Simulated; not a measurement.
# WO3 (P4/ncc): band gap by G0W0 on PBEsol, part 3 of 3

Wanted: the gap of WO3 (P4/ncc) with a many-body correction, and the time that it takes.

PBEsol, then G0W0 on it, plane waves, PAW. Known limits of the many-body steps: finite bands, screening cutoff and k mesh; no spin-orbit coupling in G0W0.

So far. Step 2 (The PBEsol band structure): Over mesh and path the gap is 0.833 eV, from k = (0.000, 0.000, 0.300) to k = Γ. The least direct gap found is 0.834 eV, at k = (0.000, 0.000, 0.100). Step 3 (One-shot GW): Over 11 of 12 irreducible mesh points the G0W0 gap is 1.750 eV, from k = (0.000, 0.000, -0.500) to k = Γ, and equal within 1 meV to the least direct gap at k = Γ. The PBEsol gap of this run on the mesh is 0.833 eV.

In doubt: masses and optical values from hybrid runs of this build are listed as unsure (in some of the runs), which bears on the screening that GW takes from such a start.

**4. Spin-orbit coupling in PBEsol**

This run has two-component orbitals with spin-orbit coupling.

This step: DFT, PBEsol with spin-orbit coupling, plane waves, PAW.

The input, input.yaml:

```yaml
crystal:
  lattice:
    - [5.2885, 0.0, 0.0]
    - [0.0, 5.2885, 0.0]
    - [0.0, 0.0, 7.8626]
  atoms:
    - { symbol: W, position: [0.5, 0.0, 0.282010895] }
    - { symbol: W, position: [0.0, 0.5, 0.217989105] }
    - { symbol: W, position: [0.0, 0.5, 0.717989105] }
    - { symbol: W, position: [0.5, 0.0, 0.782010895] }
    - { symbol: O, position: [0.2211397811, 0.7788602189, 0.25] }
    - { symbol: O, position: [0.7211397811, 0.7211397811, 0.25] }
    - { symbol: O, position: [0.7788602189, 0.2211397811, 0.25] }
    - { symbol: O, position: [0.2788602189, 0.2788602189, 0.25] }
    - { symbol: O, position: [0.2788602189, 0.7211397811, 0.75] }
    - { symbol: O, position: [0.7788602189, 0.7788602189, 0.75] }
    - { symbol: O, position: [0.7211397811, 0.2788602189, 0.75] }
    - { symbol: O, position: [0.2211397811, 0.2211397811, 0.75] }
    - { symbol: O, position: [0.5, 0.0, 0.0052932372] }
    - { symbol: O, position: [0.0, 0.5, 0.4947067628] }
    - { symbol: O, position: [0.0, 0.5, 0.9947067628] }
    - { symbol: O, position: [0.5, 0.0, 0.5052932372] }
kpoints:
  mp_grid: { grid: [4, 4, 4] }
  band_path:
    path:
      - [0.0, 0.0, 0.0]
      - [0.0, 0.5, 0.0]
      - [0.5, 0.5, 0.0]
      - [0.0, 0.0, 0.5]
      - [0.0, 0.5, 0.5]
      - [0.5, 0.5, 0.5]
      - [0.0, 0.0, 0.3]
      - [0.0, 0.0, 0.1]
    npoints: 1
hamiltonian:
  xc: pbesol
scf:
  occupations: { method: fermi_dirac, width: 0.02 }
  n_extra_bands: 18
magnetization:
  noncollinear: true
  spin_orbit: true
output:
  eigenvalues: true
  write_density: true
  write_potential: true
  elf: true
  volumetric_format: npy
```

The run is started by

```console
$ dft run input.yaml --threads 3 --pin off --max-ram 92160MiB --backend cuda --events-out ev --progress --plain --runs-dir out --devices 1 --max-vram 13GiB  # rebuilt from the run's record
```

Numbers of over 12 decimals in the logs are rounded to 6 here.

Output:

```text
[...]
GPUs: using 1 of 1 available (devices: 1).
[...]
non-collinear run that drives no moment, with spin-orbit: no starting moment large enough to seed its density (crystal.atoms[].spin), no starting occupations that ask for one, no magnetisation constraint and no magnetic field, so the semilocal B_xc is pinned to zero
[...]
GPU FFT provider: cuFFT
GPU libraries: cuBLAS 13.8.2, cuFFT 12.4.0, cuSOLVER 12.3.4
Crystal: 16 atoms, lattice volume = 219.903 Å³
Basis set: ecut = 420 eV, 4291 PW (Γ)
Bands: 146, of which v1, the nominal top of the filled ones, is band 128 counted from 1 (127 counted from 0)
Symmetry: 16 space group operations + 16 with time reversal
[...]
k-points: 18 of 64
Projection manifold: j_resolved (fully-relativistic pseudo-atomic orbitals)
[...]
GPU buffer pool allocated for 69984 grid points (all kernels)
[...]
SCF iter   1: F=—  HF=-47863.793843 eV  |F-HF|=—  |Δ(HF+E_count)|=         —  Δρ=1.14e-1  dr2=2.84e1  dr2_m=0.00e0 (ungated)  ethr=3.10e-3  |M|=0.00e0 ∫|m|=0.00e0 μB  |m|>n=0.0e0 m-floor=0.0e0 τ_xc=0.0e0  β_m=0.30  ⟨swp⟩=5.9  Hψ=6205  notcnv=0  defer=18
[...]
spin=Noncollinear: Resta preconditioning applied to the charge; magnetization (m_x, m_y, m_z) channels mix plain (no charge-response kernel on spin).
SCF iter   2: F=—  HF=-47858.035119 eV  |F-HF|=—  |Δ(HF+E_count)|=    5.76e0  Δρ=4.71e-2  dr2=3.75e0  dr2_m=0.00e0 (ungated)  ethr=3.10e-3  |M|=0.00e0 ∫|m|=0.00e0 μB  |m|>n=0.0e0 m-floor=0.0e0 τ_xc=0.0e0  β_m=0.37  ⟨swp⟩=2.2  Hψ=2480  notcnv=0  defer=204
[...]
SCF iter  10: F=-47857.353927 eV  HF=-47857.353927 eV  |F-HF|=2.61e-8  |Δ(HF+E_count)|=   2.26e-6  Δρ=2.48e-6  dr2=1.10e-8  dr2_m=0.00e0 (ungated)  ethr=7.81e-11  |M|=0.00e0 ∫|m|=0.00e0 μB  |m|>n=0.0e0 m-floor=0.0e0 τ_xc=0.0e0  ⟨swp⟩=9.4  Hψ=5708  notcnv=0
SCF 1 converged in 10 iterations: F = -47857.353927 eV  dr2 = 1.10e-8
[...]
SCF converged after 10 iterations
Magnetization: |M| = 0.0000 μB,  M = (+0.0000, +0.0000, +0.0000) μB
Absolute magnetization: 0.0000 μB (∫|m|)
  site 0: m = (+0.0000, +0.0000, +0.0000) μB, |m| = 0.0000 μB  (R = 0.72 Å)
  site 1: m = (+0.0000, +0.0000, +0.0000) μB, |m| = 0.0000 μB  (R = 0.72 Å)
  site 2: m = (+0.0000, +0.0000, +0.0000) μB, |m| = 0.0000 μB  (R = 0.72 Å)
  site 3: m = (+0.0000, +0.0000, +0.0000) μB, |m| = 0.0000 μB  (R = 0.72 Å)
  site 4: m = (+0.0000, +0.0000, +0.0000) μB, |m| = 0.0000 μB  (R = 0.78 Å)
  site 5: m = (+0.0000, +0.0000, +0.0000) μB, |m| = 0.0000 μB  (R = 0.78 Å)
  site 6: m = (+0.0000, +0.0000, +0.0000) μB, |m| = 0.0000 μB  (R = 0.78 Å)
  site 7: m = (+0.0000, +0.0000, +0.0000) μB, |m| = 0.0000 μB  (R = 0.78 Å)
[...]
site 12: m = (+0.0000, +0.0000, +0.0000) μB, |m| = 0.0000 μB  (R = 0.72 Å)
  site 13: m = (+0.0000, +0.0000, +0.0000) μB, |m| = 0.0000 μB  (R = 0.72 Å)
  site 14: m = (+0.0000, +0.0000, +0.0000) μB, |m| = 0.0000 μB  (R = 0.72 Å)
  site 15: m = (+0.0000, +0.0000, +0.0000) μB, |m| = 0.0000 μB  (R = 0.72 Å)
Free energy (F): -47857.353927 eV
[...]
Internal energy: -47857.353927 eV  (E = F + TS)
E sigma→0 (E₀):  -47857.353927 eV
Fermi energy:    6.337210 eV
[...]
--- Band table (eV; the first three rows and the last of 18) ---
  k-point 0: bands = [... 124 lower, 5.9324, 5.9324, 5.9325, 5.9325, 6.7198, 6.7198, 6.7624, 6.7624, ... 14 higher]
  k-point 1: bands = [... 124 lower, 5.9331, 5.9331, 5.9340, 5.9340, 6.7345, 6.7345, 6.7600, 6.7600, ... 14 higher]
  k-point 2: bands = [... 124 lower, 5.9333, 5.9333, 5.9333, 5.9333, 6.7516, 6.7516, 6.7516, 6.7516, ... 14 higher]
  k-point 17: bands = [... 124 lower, 5.1929, 5.1929, 5.1929, 5.1929, 8.9111, 8.9111, 8.9111, 8.9111, ... 14 higher]
```

It took 12 s on 1 × NVIDIA H100 80GB HBM3 (shared by 6 runs) with 3 threads of AMD EPYC 7R13 (Zen 3), shared host; peak memory 1.5 GiB; 27 s of CPU time.

Numbers from this step:

* gap: 0.7857 eV
* valence top at: k = (0.000, 0.000, 0.300)
* conduction bottom at: Γ
* least direct gap: 0.7873 eV

Over mesh and listed points the gap is 0.786 eV, from k = (0.000, 0.000, 0.300) to k = Γ. The least direct gap found is 0.787 eV, at k = Γ. PBEsol+SOC against PBEsol: 0.786 − 0.833 = −0.047 eV, with the same mesh, set of files (read in its fully relativistic form for the spin-orbit run) and cutoff, and both edges at the same k points. The spin-orbit run sees mesh and listed points alone, so its gap is an upper bound: the coupling can move an edge off these points, and the change over the zone, its sign included where it is small, is not known.

**5. Side by side**

Each gap is the least one over the points named; times are wall times on shared hosts, not benchmarks. A G0W0 time includes the run's own self-consistent start. Runs with listed points see these and the mesh alone, so an edge that moves elsewhere is missed. Rows marked * are further runs, not shown as steps, whose inputs differ from the G0W0 step on the same start in the columns given; solver thresholds can differ too.

```csv
level,mesh,"files, cutoff","bands summed, screening",points,gap (eV),valence top,conduction bottom,least direct gap (eV),time
PBEsol,4×4×4,"soft_2 PAW, 420 eV",-,mesh and path,0.833,"(0.000, 0.000, 0.300)",Γ,0.834,11 s
PBEsol+SOC,4×4×4,"soft_2 PAW, 420 eV",-,mesh and listed points,0.786,"(0.000, 0.000, 0.300)",Γ,0.787,12 s
G0W0@PBEsol*,4×4×2,"soft_2 PAW, 420 eV","230, 48 eV",11 of 12 irreducible mesh points,1.918,"(0.000, 0.000, -0.500)",Γ,1.919,21 s
G0W0@PBEsol*,4×4×2,"soft_2 PAW, 420 eV","533, 96 eV",11 of 12 irreducible mesh points,1.717,"(0.000, 0.000, -0.500)",Γ,1.718,39 s
G0W0@PBEsol,4×4×2,"soft_2 PAW, 420 eV","1074, 160 eV",11 of 12 irreducible mesh points,1.750,"(0.000, 0.000, -0.500)",Γ,1.751,1.9 min
G0W0@PBEsol*,2×2×2,"soft_2 PAW, 420 eV","533, 96 eV",all 6 irreducible mesh points,1.484,"(0.000, 0.000, -0.500)",Γ,1.485,16 s
G0W0@PBEsol*,4×4×2,"soft_2 PAW, 420 eV","1074, 160 eV, plasmon pole",11 of 12 irreducible mesh points,1.697,"(0.000, 0.000, -0.500)",Γ,1.697,2.2 min
```

**6. Results**

| Quantity | Value |
| --- | --- |
| PBEsol gap over mesh and path | 0.833 eV, from k = (0.000, 0.000, 0.300) to k = Γ |
| G0W0@PBEsol gap over 11 of 12 irreducible mesh points | 1.750 eV, from k = (0.000, 0.000, -0.500) to k = Γ, and equal within 1 meV to the least direct gap at k = Γ |
| PBEsol+SOC gap over mesh and listed points | 0.786 eV |
| GW settings | 4×4×2 mesh, 1010 empty bands, screening to 160 eV |
| known limits | finite bands, screening cutoff and k mesh; no spin-orbit coupling in G0W0 |

What this shows: Over 11 of 12 irreducible mesh points the G0W0 gap is 1.750 eV, from k = (0.000, 0.000, -0.500) to k = Γ, and equal within 1 meV to the least direct gap at k = Γ. The PBEsol gap of this run on the mesh is 0.833 eV. The two states that bound the G0W0 gap lie that far apart at the start, so the correction of the gap is 1.750 − 0.833 = +0.917 eV. The valence state moves by 5.581 − 5.934 = −0.353 eV and the conduction state by 7.331 − 6.767 = +0.564 eV, on the run's own scale; with 230 bands the edge states move by +0.065 and +1.150 eV, so the split between the edges depends on the bands and cutoff. Over mesh and path, PBEsol puts the valence top at k = (0.000, 0.000, 0.300), which is no corrected point. The start's gap on the mesh of the G0W0 run, 0.833 eV, is no wider than the 0.833 eV found there (the runs differ in mesh (4×4×4 and 4×4×2)), so it is not shown that this mesh misses an edge. Levels at other points were not corrected, so a lower G0W0 gap elsewhere in the zone is not ruled out. From 230 bands and 48 eV to 1074 bands and 160 eV the gap moves by 1.750 − 1.918 = −0.168 eV (rung by rung 1.918, 1.717, 1.750 eV); bands and screening cutoff rise together, so their parts are not told apart. The gap turns back along the series (1.918, 1.717, 1.750 eV), so no line is drawn and the limit is not known. With the 2×2×2 mesh in place of the 4×4×2 mesh and all else as in the G0W0@PBEsol row with 533 bands, the gap differs by 1.484 − 1.717 = −0.233 eV, and that of the start by 0.704 − 0.833 = −0.129 eV. With the plasmon pole model in place of the contour deformation model and all else as in the G0W0@PBEsol row with 1074 bands, the gap differs by 1.697 − 1.750 = −0.053 eV. G0W0 on other starts in this series, not shown as steps and not all at these settings: 2.034 eV on HSE06 (4×4×2, soft_2 PAW, 1074 bands, 160 eV) and 1.753 eV on LDA (4×4×2, soft_2 PAW, 1074 bands, 160 eV). PBEsol+SOC against PBEsol: 0.786 − 0.833 = −0.047 eV, with the same mesh, set of files (read in its fully relativistic form for the spin-orbit run) and cutoff, and both edges at the same k points. The spin-orbit run sees mesh and listed points alone, so its gap is an upper bound: the coupling can move an edge off these points, and the change over the zone, its sign included where it is small, is not known. What spin-orbit coupling does to the G0W0 levels was not computed, so no sum with the G0W0 gap is formed. The G0W0 runs are scalar-relativistic. G0W0@PBEsol runs of this series with other atomic data on the same mesh, not shown as steps, give 1.799 eV (hard PAW, 930 eV, 1589 bands, screening to 208 eV); where bands and cutoffs differ too, the part of the files is not isolated.

[Paths, hosts, dates, memory and timing lines, banners, echoed tables and standing remarks are left out of the program output.]

[Logs are printed without paths, hosts, clocks, repeated set-up lines and the standing remarks that a program may print on its own settings, such as how far it seeks lower states.]

[Runs of the session that timed out or met a known fault of the program may be left out.]

[Cells called generated may have been cut or substituted from an entry of the Crystallography Open Database or the Materials Project.]

[Hosts, paths, dates, database ids (printed as entryN), source tags and the programs' standing remarks are cut or masked in the printed files.]

[Where an RPA ε∞ is given, it is that of the G0W0 mesh and is not shown converged in it. Names of k-points follow the symmetry that the program found, which can be lower than the space group named. Band edges on a path are those of the sampled points; other points can move an edge, and change direct to indirect where valleys lie close.]

[Hybrid gaps are those of their k-mesh and are not shown converged in it.]
